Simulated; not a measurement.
In doubt: masses and optical values from hybrid runs of this build are listed as unsure, which bears on the screening that GW takes from such a start.

Rows from a G0W0 calculation on Ge3N4 (P6_3/m) (G0W0 on PBE0, plane waves, PAW; 3×3×4 mesh, 369 empty bands, screening to 96 eV), in eV. Spin-orbit coupling is left out.

| row | Σx | Σc | Vxc | Z |
| --- | --- | --- | --- | --- |
| A | -8.96 | -3.98 | -13.24 | 0.85 |
| B | -10.54 | -3.95 | -14.93 | 0.84 |
| C | -22.38 | 3.25 | -19.49 | 0.81 |
| D | -22.51 | 3.34 | -19.55 | 0.81 |
| E | -22.01 | 3.32 | -19.04 | 0.81 |
| F | -12.10 | -3.61 | -16.21 | 0.84 |

Which rows are filled states and which are empty ones, and how can one tell?

Filled: C, D and E. Empty: A, B and F. The sign of Σc tells: for a filled state bare exchange, which holds its interaction with itself, lies below Vxc (Σx − Vxc is -2.9 eV or lower here) and screening gives part back as a positive Σc. For an empty state Σx lies above Vxc (+4.1 eV or more) and the Coulomb hole leaves Σc negative.

Measured cost: 2.1 min on 1 × NVIDIA H100 80GB HBM3 (shared by up to 6 runs) with 2 threads of AMD EPYC 7R13 (Zen 3), shared host (G0W0, PBE0, Ge3N4, 14 atoms, k-mesh 3×3×4, cutoff 420 eV, 369 empty bands, screening cutoff 96 eV, contour deformation).

[Runs of the session that timed out or met a known fault of the program may be left out.]

[Cells called generated may have been cut or substituted from an entry of the Crystallography Open Database or the Materials Project.]

[Hosts, paths, dates, database ids (printed as entryN), source tags and the programs' standing remarks are cut or masked in the printed files.]
